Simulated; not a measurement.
## The antisite H_Be (site 1) in BeH2 (Ibam) at charge −2

Wanted: the geometry of H_Be (site 1) at charge −2 in BeH2 (Ibam), and the states that it brings. We take a cell of 72 host atoms with 1 Be taken out and 1 H put in.

Calculated with an electronic-structure code; plane-wave PAW DFT, PBEsol; relaxation and single points of a defect supercell at fixed charge in a uniform background.

### 1. Starting point

The cell holds 72 atoms: 23 Be and 49 H. Cell: a = 11.555 Å, b = 8.530 Å, c = 9.625 Å, α = 78.8°, β = 46.4°, γ = 54.8°. It derives from BeH2 (space group Ibam). Nearest the centre at fractional (0.225, 0.775, 0.607): H21 at 0.00 Å, H33 at 1.43 Å, H58 at 1.43 Å, H53 at 1.44 Å, H41 at 1.44 Å, Be2 at 2.44 Å, Be5 at 2.44 Å, Be14 at 2.46 Å. The cell carries charge −2.

Known beforehand: the electronic dielectric constant, (3.63, 3.74, 3.59), and the static one, (4.37, 5.16, 5.26), from a response run on this crystal (DFPT, PBEsol) at that run's own cell.

The cell's shortest repeat is 8.0 Å.

Spin is on, and the cell's moment is fixed at 1 μB.

### 2. Relaxation, PBEsol

Each atom starts 0.05 Å or so off its site in a random direction: a symmetric start keeps its symmetry, and would miss off-centre moves and Jahn–Teller distortions. Forces are taken at one point at (¼, ¼, ¼). The cell holds 2 electrons more than the neutral one, with a uniform background that keeps it neutral on the whole. The electron count is odd, so at least one spin is unpaired; this run locks the moment at 1 μB.

qm2_M1.relax/input.yaml reads:

```yaml
crystal:
  lattice:
    - [0.0, 8.75735955, 7.53777216]
    - [3.99332615, 0.0, 7.53777216]
    - [3.99332615, 8.75735955, 0.0]
  atoms:
    - { symbol: Be, position: [0.125, 0.625, 0.375] }
    - { symbol: Be, position: [0.375, 0.875, 0.625] }
    - { symbol: Be, position: [0.625, 0.125, 0.875] }
    - { symbol: Be, position: [0.875, 0.375, 0.125] }
    - { symbol: Be, position: [0.125, 0.625, 0.875] }
    - { symbol: Be, position: [0.375, 0.875, 0.125] }
    - { symbol: Be, position: [0.625, 0.125, 0.375] }
    - { symbol: Be, position: [0.875, 0.375, 0.625] }
    - { symbol: Be, position: [0.02468412, 0.47531588, 0.64340939] }
    - { symbol: Be, position: [0.27468412, 0.72531588, 0.89340939] }
    - { symbol: Be, position: [0.52468412, 0.97531588, 0.14340939] }
    - { symbol: Be, position: [0.77468412, 0.22531588, 0.39340939] }
    - { symbol: Be, position: [0.14340939, 0.35659061, 0.02468412] }
    - { symbol: Be, position: [0.39340939, 0.60659061, 0.27468412] }
    - { symbol: Be, position: [0.64340939, 0.85659061, 0.52468412] }
    - { symbol: Be, position: [0.89340939, 0.10659061, 0.77468412] }
    - { symbol: Be, position: [0.10659061, 0.89340939, 0.22531588] }
    - { symbol: Be, position: [0.35659061, 0.14340939, 0.47531588] }
    - { symbol: Be, position: [0.60659061, 0.39340939, 0.72531588] }
    - { symbol: Be, position: [0.85659061, 0.64340939, 0.97531588] }
    - { symbol: Be, position: [0.22531588, 0.77468412, 0.60659061] }
    - { symbol: Be, position: [0.47531588, 0.02468412, 0.85659061] }
    - { symbol: Be, position: [0.72531588, 0.27468412, 0.10659061] }
    - { symbol: Be, position: [0.97531588, 0.52468412, 0.35659061] }
    - { symbol: H, position: [0.16190418, 0.99209117, 0.24854513] }
    - { symbol: H, position: [0.41190418, 0.24209117, 0.49854513] }
    - { symbol: H, position: [0.66190418, 0.49209117, 0.74854513] }
    - { symbol: H, position: [0.91190418, 0.74209117, 0.99854513] }
    - { symbol: H, position: [0.00790883, 0.83809582, 0.40254049] }
    - { symbol: H, position: [0.25790883, 0.08809582, 0.65254049] }
    - { symbol: H, position: [0.50790883, 0.33809582, 0.90254049] }
    - { symbol: H, position: [0.75790883, 0.58809582, 0.15254049] }
    - { symbol: H, position: [0.24854513, 0.59745951, 0.66190418] }
    - { symbol: H, position: [0.49854513, 0.84745951, 0.91190418] }
    - { symbol: H, position: [0.74854513, 0.09745951, 0.16190418] }
    - { symbol: H, position: [0.99854513, 0.34745951, 0.41190418] }
    - { symbol: H, position: [0.09745951, 0.74854513, 0.99209117] }
    - { symbol: H, position: [0.34745951, 0.99854513, 0.24209117] }
    - { symbol: H, position: [0.59745951, 0.24854513, 0.49209117] }
    - { symbol: H, position: [0.84745951, 0.49854513, 0.74209117] }
    - { symbol: H, position: [0.21958051, 0.78041949, 0.46069034] }
    - { symbol: H, position: [0.46958051, 0.03041949, 0.71069034] }
    - { symbol: H, position: [0.71958051, 0.28041949, 0.96069034] }
    - { symbol: H, position: [0.96958051, 0.53041949, 0.21069034] }
    - { symbol: H, position: [0.21069034, 0.28930966, 0.46958051] }
    - { symbol: H, position: [0.46069034, 0.53930966, 0.71958051] }
    - { symbol: H, position: [0.71069034, 0.78930966, 0.96958051] }
    - { symbol: H, position: [0.96069034, 0.03930966, 0.21958051] }
    - { symbol: H, position: [0.03041949, 0.46958051, 0.78930966] }
    - { symbol: H, position: [0.28041949, 0.71958051, 0.03930966] }
    - { symbol: H, position: [0.53041949, 0.96958051, 0.28930966] }
    - { symbol: H, position: [0.78041949, 0.21958051, 0.53930966] }
    - { symbol: H, position: [0.03930966, 0.96069034, 0.78041949] }
    - { symbol: H, position: [0.28930966, 0.21069034, 0.03041949] }
    - { symbol: H, position: [0.53930966, 0.46069034, 0.28041949] }
    - { symbol: H, position: [0.78930966, 0.71069034, 0.53041949] }
    - { symbol: H, position: [0.15254049, 0.50145487, 0.25790883] }
    - { symbol: H, position: [0.40254049, 0.75145487, 0.50790883] }
    - { symbol: H, position: [0.65254049, 0.00145487, 0.75790883] }
    - { symbol: H, position: [0.90254049, 0.25145487, 0.00790883] }
    - { symbol: H, position: [0.00145487, 0.65254049, 0.58809582] }
    - { symbol: H, position: [0.25145487, 0.90254049, 0.83809582] }
    - { symbol: H, position: [0.50145487, 0.15254049, 0.08809582] }
    - { symbol: H, position: [0.75145487, 0.40254049, 0.33809582] }
    - { symbol: H, position: [0.24209117, 0.41190418, 0.84745951] }
    - { symbol: H, position: [0.49209117, 0.66190418, 0.09745951] }
    - { symbol: H, position: [0.74209117, 0.91190418, 0.34745951] }
    - { symbol: H, position: [0.99209117, 0.16190418, 0.59745951] }
    - { symbol: H, position: [0.08809582, 0.25790883, 0.00145487] }
    - { symbol: H, position: [0.33809582, 0.50790883, 0.25145487] }
    - { symbol: H, position: [0.58809582, 0.75790883, 0.50145487] }
    - { symbol: H, position: [0.83809582, 0.00790883, 0.75145487] }
  supercell: [1, 1, 1]
  defects: [{ substitution: { at: 20, symbol: H } }]
total_charge: -2
basis:
  ecutwfc: 420
  xc_grid: 2
hamiltonian:
  xc: pbesol
kpoints:
  mp_grid: { grid: [1, 1, 1], shift: [0.25, 0.25, 0.25] }
magnetization:
  spin_polarized: true
  initial_magnetization: 1
  spin_locking: { lock_magnetization: hard }
scf:
  occupations: { method: fixed }
  max_iter: 60
output:
  forces: true
  charged_corrections: { epsilon: [3.63, 3.74, 3.59], static_epsilon: [4.37, 5.16, 5.26] }
relax:
  f_tol: 0.02
  max_steps: 80
  random_displacement: { amplitude: 0.05, seed: 7415 }
checkpoint:
  write: "../qm2_M1.relax.run"
  compress: false
  write_wavefunctions: true
  write_every: 100000
```

Launch:

```
$ dft run input.yaml --threads 4 --pin off --max-ram 7536MiB --backend cpu --events-out ev --progress --plain --runs-dir out
```

Numbers of over 12 decimals in the logs are rounded to 6 here.

The log of the run:

```text
[... repeated set-up lines and file paths are left out, and long positions are rounded to six places ...]
Engine: dft, aarch64-unknown-linux-gnu
Pseudopotentials: kind: paw
Pseudopotential: Be, paw, valence charge 2, recommended cutoff 420 eV (normal), Be.paw
Pseudopotential: H, paw, valence charge 1, recommended cutoff 420 eV (normal), H.paw
Functional definition: PBEsol
  exchange = pbesol_x
  correlation = pbesol_c
Crystal: 72 atoms, lattice volume = 527.207 Å³
Basis set: ecut = 420 eV, 10305 PW (Γ), exchange–correlation on 160×120×144 points (8 copies of the dense FFT grid, shifted against one another)
Bands: 121, of which v1, the nominal top of the filled ones, is band 49 counted from 1 (48 counted from 0)
Symmetry: 1 space group operations
k-points: 1
Non-local potential: Be, projectors of the file, l = 0: 2, l = 1: 2, l = 2: 1
Non-local potential: H, projectors of the file, l = 0: 2, l = 1: 1
PAW form: soft (Blöchl's): semilocal exchange-correlation on the pseudo side does not see the compensation charge
PAW frozen core: Be, regenerated for the run's functional, and the local potential with it (the file was generated under x = pbe(κ = 0.804, μ = 0.219515), c = pbe(β = 0.066725))
PAW one-centre angular grid: Be, 110 points (default); XC on 64 Gauss nodes
PAW one-centre angular grid: H, 110 points (default); XC on 64 Gauss nodes
Starting moments: Σ|m| = 1 μB on 72 of 72 sites
Initial wavefunctions: pseudopotential atomic-orbital guess
Functional: x = pbesol(κ = 0.804, μ = 0.123457), c = pbesol(β = 0.046)
SCF iter   1: F=—  HF=-2848.543024 eV  |F-HF|=—  |Δ(HF+E_count)|=         —  Δρ=4.23e-2 (↑4.10e-2 ↓4.23e-2)  dr2=3.19e1  dr2_m=4.31e-2  M=1.000 μB ∫|m|=1.002 μB  β_m=0.30  ethr=3.10e-3  ⟨swp⟩=5.0  Hψ=922  notcnv=0  defer=140
preconditioner: auto → Resta (q_TF=auto, 2.058 Å⁻¹)  ε∞=2.6  [insulator: Δε(μ)=0.222 eV  Ē_g=12.518 eV  n_scr=78 (ndim 8)  ℏωp=15.9 eV  f_vac=0.000  ε∞_Penn≈2.6]
spin=Collinear: Resta preconditioning applied to the charge; magnetization (m = ρ↑ − ρ↓) channel mixes plain (no charge-response kernel on spin).
SCF iter   2: F=—  HF=-2842.881665 eV  |F-HF|=—  |Δ(HF+E_count)|=    5.66e0  Δρ=2.94e-2 (↑2.83e-2 ↓2.94e-2)  dr2=1.59e1  dr2_m=1.78e-2  M=1.000 μB ∫|m|=1.004 μB  β_m=0.65  ethr=3.10e-3  ⟨swp⟩=3.0  Hψ=356  notcnv=0  defer=140
SCF iter   3: F=—  HF=-2837.434490 eV  |F-HF|=—  |Δ(HF+E_count)|=    5.45e0  Δρ=2.96e-3 (↑2.96e-3 ↓1.91e-3)  dr2=1.21e-1  dr2_m=5.05e-3  M=1.000 μB ∫|m|=1.060 μB  β_m=0.70  ethr=3.10e-3  ⟨swp⟩=2.0  Hψ=224  notcnv=0  defer=135
SCF iter   4: F=—  HF=-2837.456442 eV  |F-HF|=—  |Δ(HF+E_count)|=   2.20e-2  Δρ=1.50e-3 (↑1.50e-3 ↓8.96e-4)  dr2=4.57e-2  dr2_m=1.13e-3  M=1.000 μB ∫|m|=1.074 μB  β_m=0.68  ethr=1.25e-4  ⟨swp⟩=2.0  Hψ=269  notcnv=0  defer=141
SCF iter   5: F=—  HF=-2837.462158 eV  |F-HF|=—  |Δ(HF+E_count)|=   5.72e-3  Δρ=4.60e-4 (↑4.60e-4 ↓2.50e-4)  dr2=4.05e-3  dr2_m=2.37e-4  M=1.000 μB ∫|m|=1.077 μB  β_m=0.74  ethr=4.72e-5  ⟨swp⟩=3.5  Hψ=203  notcnv=0  defer=141
SCF iter   6: F=—  HF=-2837.463584 eV  |F-HF|=—  |Δ(HF+E_count)|=   1.43e-3  Δρ=1.18e-4 (↑1.18e-4 ↓6.56e-5)  dr2=1.97e-4  dr2_m=1.65e-5  M=1.000 μB ∫|m|=1.081 μB  β_m=0.83  ethr=4.17e-6  ⟨swp⟩=3.0  Hψ=343  notcnv=0  defer=141
SCF iter   7: F=—  HF=-2837.463744 eV  |F-HF|=—  |Δ(HF+E_count)|=   1.60e-4  Δρ=2.65e-5 (↑2.65e-5 ↓1.61e-5)  dr2=1.41e-5  dr2_m=1.03e-6  M=1.000 μB ∫|m|=1.082 μB  β_m=0.85  ethr=2.03e-7  ⟨swp⟩=2.0  Hψ=209  notcnv=0  defer=141
SCF iter   8: F=—  HF=-2837.463751 eV  |F-HF|=—  |Δ(HF+E_count)|=   6.94e-6  Δρ=6.96e-6 (↑6.96e-6 ↓3.80e-6)  dr2=5.11e-7  dr2_m=8.03e-8  M=1.000 μB ∫|m|=1.082 μB  β_m=0.92  ethr=1.03e-8  ⟨swp⟩=3.5  Hψ=445  notcnv=0
SCF iter   9: F=-2837.463751 eV  HF=-2837.463751 eV  |F-HF|=2.05e-8  |Δ(HF+E_count)|=   3.29e-7  Δρ=2.10e-6 (↑2.10e-6 ↓7.08e-7)  dr2=5.05e-8  dr2_m=6.42e-9  M=1.000 μB ∫|m|=1.082 μB  ethr=5.27e-10  ⟨swp⟩=2.0  Hψ=347  notcnv=0
SCF 1 converged in 9 iterations: F = -2837.463751 eV  dr2 = 5.05e-8
  greatest PAW one-centre occupation: 0.397 electrons in one spin orbital (limit 2), on the Be atom at site 11 (counted from 0), in its partial waves of l = 0
relax step   1: F+E_penalty+E_count = -2837.46375090 eV  Δ(F+E_penalty+E_count) = +0.000e0 eV  max|allowed force component| = 1.394e0 eV/Å  Δτ_max = 0.0000 Å  (9 SCF iters, dr2 threshold 1.00e-5 eV, accepted)
[... the SCF cycles and remarks between the steps are left out from here to the last step ...]
relax step   2: F+E_penalty+E_count = -2838.34462762 eV  Δ(F+E_penalty+E_count) = -8.809e-1 eV  max|allowed force component| = 5.084e-1 eV/Å  Δτ_max = 0.1567 Å  (6 SCF iters, dr2 threshold 1.00e-4 eV, accepted)
relax step   3: F+E_penalty+E_count = -2838.66465675 eV  Δ(F+E_penalty+E_count) = -3.200e-1 eV  max|allowed force component| = 4.566e-1 eV/Å  Δτ_max = 0.1932 Å  (7 SCF iters, dr2 threshold 1.62e-5 eV, accepted)
relax step   4: F+E_penalty+E_count = -2838.81745380 eV  Δ(F+E_penalty+E_count) = -1.528e-1 eV  max|allowed force component| = 3.557e-1 eV/Å  Δτ_max = 0.1965 Å  (6 SCF iters, dr2 threshold 2.77e-5 eV, accepted)
relax step   5: F+E_penalty+E_count = -2838.92576641 eV  Δ(F+E_penalty+E_count) = -1.083e-1 eV  max|allowed force component| = 1.753e-1 eV/Å  Δτ_max = 0.1949 Å  (6 SCF iters, dr2 threshold 7.68e-5 eV, accepted)
relax step   6: F+E_penalty+E_count = -2838.96823355 eV  Δ(F+E_penalty+E_count) = -4.247e-2 eV  max|allowed force component| = 2.191e-1 eV/Å  Δτ_max = 0.1729 Å  (6 SCF iters, dr2 threshold 7.47e-6 eV, accepted)
relax step   7: F+E_penalty+E_count = -2838.92816085 eV  Δ(F+E_penalty+E_count) = +4.007e-2 eV  max|allowed force component| = 2.314e-1 eV/Å  Δτ_max = 0.2000 Å  (7 SCF iters, dr2 threshold 1.17e-5 eV, rejected (line search))
relax step   8: F+E_penalty+E_count = -2839.02636076 eV  Δ(F+E_penalty+E_count) = -5.813e-2 eV  max|allowed force component| = 8.169e-2 eV/Å  Δτ_max = 0.0971 Å  (8 SCF iters, accepted)
relax step   9: F+E_penalty+E_count = -2839.03514844 eV  Δ(F+E_penalty+E_count) = -8.788e-3 eV  max|allowed force component| = 6.034e-2 eV/Å  Δτ_max = 0.0669 Å  (7 SCF iters, dr2 threshold 9.27e-7 eV, accepted)
relax step  10: F+E_penalty+E_count = -2838.95632807 eV  Δ(F+E_penalty+E_count) = +7.882e-2 eV  max|allowed force component| = 1.689e-1 eV/Å  Δτ_max = 0.1500 Å  (7 SCF iters, dr2 threshold 5.06e-7 eV, rejected (line search))
relax step  11: F+E_penalty+E_count = -2839.04501358 eV  Δ(F+E_penalty+E_count) = -9.865e-3 eV  max|allowed force component| = 4.211e-2 eV/Å  Δτ_max = 0.0371 Å  (8 SCF iters, accepted)
relax step  12: F+E_penalty+E_count = -2839.04675567 eV  Δ(F+E_penalty+E_count) = -1.742e-3 eV  max|allowed force component| = 9.088e-2 eV/Å  Δτ_max = 0.0311 Å  (6 SCF iters, dr2 threshold 8.64e-7 eV, accepted)
relax step  13: F+E_penalty+E_count = -2839.04026571 eV  Δ(F+E_penalty+E_count) = +6.490e-3 eV  max|allowed force component| = 7.555e-2 eV/Å  Δτ_max = 0.0529 Å  (6 SCF iters, dr2 threshold 4.02e-6 eV, rejected (line search))
SCF iter   1: F=—  HF=-2839.052791 eV  |F-HF|=—  |Δ(HF+E_count)|=         —  Δρ=9.92e-4 (↑9.83e-4 ↓9.92e-4)  dr2=1.39e-2  dr2_m=5.41e-5  M=1.000 μB ∫|m|=1.058 μB  β_m=0.30  ethr=1.58e-4  ⟨swp⟩=5.0  Hψ=442  notcnv=0  defer=141
SCF iter   2: F=—  HF=-2839.050954 eV  |F-HF|=—  |Δ(HF+E_count)|=   1.84e-3  Δρ=7.00e-4 (↑6.92e-4 ↓7.00e-4)  dr2=6.73e-3  dr2_m=2.85e-5  M=1.000 μB ∫|m|=1.058 μB  β_m=0.65  ethr=1.43e-5  ⟨swp⟩=1.0  Hψ=258  notcnv=0  defer=136
SCF iter   3: F=—  HF=-2839.049338 eV  |F-HF|=—  |Δ(HF+E_count)|=   1.62e-3  Δρ=3.41e-5 (↑3.41e-5 ↓3.16e-5)  dr2=2.03e-5  dr2_m=4.74e-7  M=1.000 μB ∫|m|=1.059 μB  β_m=0.69  ethr=6.94e-6  ⟨swp⟩=3.0  Hψ=210  notcnv=0  defer=141
SCF iter   4: F=—  HF=-2839.049351 eV  |F-HF|=—  |Δ(HF+E_count)|=   1.29e-5  Δρ=1.12e-5 (↑1.12e-5 ↓9.05e-6)  dr2=1.91e-6  dr2_m=9.38e-8  M=1.000 μB ∫|m|=1.059 μB  β_m=0.83  ethr=2.09e-8  ⟨swp⟩=3.0  Hψ=207  notcnv=0  defer=133
iter 5 did not close the SCF: its close was put off for a magnetic moment that had not settled (scf_convergence_deferred on its scf_iter line)
SCF iter   5: F=-2839.049352 eV  HF=-2839.049352 eV  |F-HF|=4.59e-8  |Δ(HF+E_count)|=   9.46e-7  Δρ=2.19e-6 (↑2.19e-6 ↓1.89e-6)  dr2=8.61e-8  dr2_m=4.68e-9  M=1.000 μB ∫|m|=1.059 μB  β_m=0.91  ethr=1.03e-10  ⟨swp⟩=2.0  Hψ=550  notcnv=0
iter 6 did not close the SCF: its close was put off for a magnetic moment that had not settled (scf_convergence_deferred on its scf_iter line)
SCF iter   6: F=-2839.049352 eV  HF=-2839.049352 eV  |F-HF|=3.58e-10  |Δ(HF+E_count)|=   6.43e-8  Δρ=4.32e-7 (↑4.32e-7 ↓3.39e-7)  dr2=5.44e-9  dr2_m=1.49e-10  M=1.000 μB ∫|m|=1.059 μB  β_m=0.91  ethr=8.88e-11  ⟨swp⟩=1.0  Hψ=456  notcnv=0
SCF iter   7: F=-2839.049352 eV  HF=-2839.049352 eV  |F-HF|=1.00e-10  |Δ(HF+E_count)|=   1.73e-9  Δρ=9.12e-8 (↑9.12e-8 ↓8.51e-8)  dr2=2.08e-10  dr2_m=4.84e-12  M=1.000 μB ∫|m|=1.059 μB  ethr=5.61e-12  ⟨swp⟩=1.0  Hψ=447  notcnv=0
SCF 14 converged in 7 iterations: F = -2839.049352 eV  dr2 = 2.08e-10
relax step  14: F+E_penalty+E_count = -2839.04935190 eV  Δ(F+E_penalty+E_count) = -2.596e-3 eV  max|allowed force component| = 1.470e-2 eV/Å  Δτ_max = 0.0239 Å  (7 SCF iters, accepted)
NSCF: frozen V_eff on 1 k-points
the band table was solved once a step of the walk had ended and its energy, with any forces and stress, was formed, with the checks that follow a solve (1587 applications of the Hamiltonian). They found nothing against the state; [...]
SCF converged after 7 iterations
Stability checked in part: among states of this total moment the steps that led to this state did not find it unstable. No probe was made; neither looks for a lower state of another moment (fixed_total_moment; see scf.lower_state_search)
Magnetization: 1.0000 μB (49.0000 up, 48.0000 down)
Absolute magnetization: 1.0601 μB (∫|ρ↑−ρ↓|, with the PAW one-centre terms)
Spin contamination: 0.0010 ħ² per cell (⟨S²⟩ above its minimum at these occupations)
Per-site moments (μB) at R_I (Å): [(0.00026532, 0.593044), (0.00443675, 0.596235), (0.000440326, 0.589366), [... 69 left out ...]
Free energy (F): -2839.049352 eV
Harris-Foulkes:  -2839.049352 eV  (|F-HF|=1.00e-10)
Internal energy: -2839.049352 eV  (E = F + TS)
E sigma→0 (E₀):  -2839.049352 eV
Fermi energy:    3.846006 (↑ 3.846006, ↓ 0.015594) eV
--- Per-component energies (eV) ---
  E_band       = -340.075587
  E_kinetic    = 1146.591494
  E_local      = -1030.359166  (includes V_loc(G=0)·N_el)
  E_nonlocal   = 182.847166
  E_hartree    = 235.406975
  E_xc         = -887.212811
  E_vxc        = -1046.229909  (∫ρ·V_xc dr)
  E_paw        = -1341.816807  (= ΣΔE_a)
  E_vpaw       = -63.676907  (= ΣTr[D̂ρ^β])
  E_aug_tail   = -0.062234  (compensation charges beyond the density's cutoff)
  E_ewald      = -1144.663189
  E_core_change = 0.219221  (= ΣΔE_core)
  E_smearing   = -0.000000  (= −TS)
  E_closure    = 0.000000  (closes the sum)
  E_deformation_potential = -17.773249  (in the stress; not in F)
  Σ components = -2839.049352   (vs F -2839.049352, Δ=0.00e0)
--- Forces (eV/Å), atoms counted from 1 ---
  atom   1  Be    -0.00266472     0.00091368    -0.00461472
  atom   2  Be    -0.00101479    -0.01118399    -0.00488234
  [... 2 atoms left out ...]
  atom   5  Be    -0.00508260    -0.00212647     0.00624809
  [... 8 atoms left out ...]
  atom  14  Be     0.00436700     0.00044963    -0.00121150
  [... 1 atom left out ...]
  atom  16  Be    -0.00360155     0.00559700    -0.00064081
  [... 4 atoms left out ...]
  atom  21  H     -0.00485529     0.00605463     0.00288752
  [... 11 atoms left out ...]
  atom  33  H      0.00152490    -0.00085987    -0.01469941
  [... 7 atoms left out ...]
  atom  41  H      0.00070958    -0.00123926     0.00370876
  [... 11 atoms left out ...]
  atom  53  H      0.00926788    -0.00651910     0.00197264
  [... 1 atom left out ...]
  atom  55  H     -0.00457634    -0.00038873     0.00096357
  [... 2 atoms left out ...]
  atom  58  H      0.00108571     0.00067685     0.01327210
  [... 14 atoms left out ...]
  max |Σ_I F_I| component: 2.69e-6 eV/Å
--- Charged-cell corrections in eV (Makov–Payne, q = -2.000 e, ε = [4.370, 5.160, 5.260]) ---
  F (periodic)     = -2839.049352  (uncorrected; the corrections below are reported, never added to it)
  E_corr1          = +2.077756  (monopole, q²α_M/2ε̄L, of the cell on which ε is isotropic)
  F Makov-Payne    = -2836.971595  (F + E_corr1; no measured alignment; for a localised charge, not one spread in a band: unchecked)
  no potential alignment in this run, which stands beside a crystal: run the host's input off dft write-host-input, and read the two finished runs by dft place-levels (neither reads a slab, a wire or a sheet, whose cell leaves a vacuum)
--- Band table (eV) ---
  k-point 0 ↑: bands = ["-8.2439", "-7.2800", "-7.0122", "-6.8883", [... 113 left out ...] "12.3686", "12.4307", "12.5282", "12.6759"]
  k-point 0 ↓: bands = ["-8.1957", "-7.2427", "-6.9659", "-6.8402", [... 113 left out ...] "12.4219", "12.4940", "12.5860", "12.7464"]
--- Relaxed structure (14 steps of the walk, 11 accepted, 0 SCFs on fresh bases) ---
  F+E_penalty+E_count = -2839.04935190 eV   max|allowed force component| = 1.470e-2 eV/Å
  atoms:
    - { symbol: Be, position: [0.125126, 0.632951, 0.378347] }
    - { symbol: Be, position: [0.380039, 0.871464, 0.623158] }
    [... 2 atoms left out ...]
    - { symbol: Be, position: [0.130044, 0.617900, 0.874750] }
    [... 8 atoms left out ...]
    - { symbol: Be, position: [0.394543, 0.604725, 0.259924] }
    [... 1 atom left out ...]
    - { symbol: Be, position: [0.888298, 0.112298, 0.780743] }
    [... 4 atoms left out ...]
    - { symbol: H, position: [0.306337, 0.694556, 0.619183] }
    [... 11 atoms left out ...]
    - { symbol: H, position: [0.256399, 0.612076, 0.664423] }
    [... 7 atoms left out ...]
    - { symbol: H, position: [0.228812, 0.770426, 0.438882] }
    [... 11 atoms left out ...]
    - { symbol: H, position: [0.014240, 0.985218, 0.805769] }
    [... 1 atom left out ...]
    - { symbol: H, position: [0.540094, 0.457901, 0.267522] }
    [... 2 atoms left out ...]
    - { symbol: H, position: [0.387006, 0.745877, 0.530867] }
    [... 14 atoms left out ...]
```

Run time: 82 s. Hardware: 4 threads of Arm Neoverse V1, shared host; peak memory 1 GiB.

[end of part 1 of 2]

[Logs are printed without paths, hosts, clocks, repeated set-up lines and the standing remarks that a program may print on its own settings, such as how far it seeks lower states.]

[Hosts, paths, dates, database ids (printed as entryN), source tags and the programs' standing remarks are cut or masked in the printed files.]

[A defect's name tells the site on which it was built; relaxed atoms can leave that site.]

[For some hosts the program warned that the k-mesh of the response run may be too coarse for force constants and the static dielectric constant; such warnings are not shown here.]
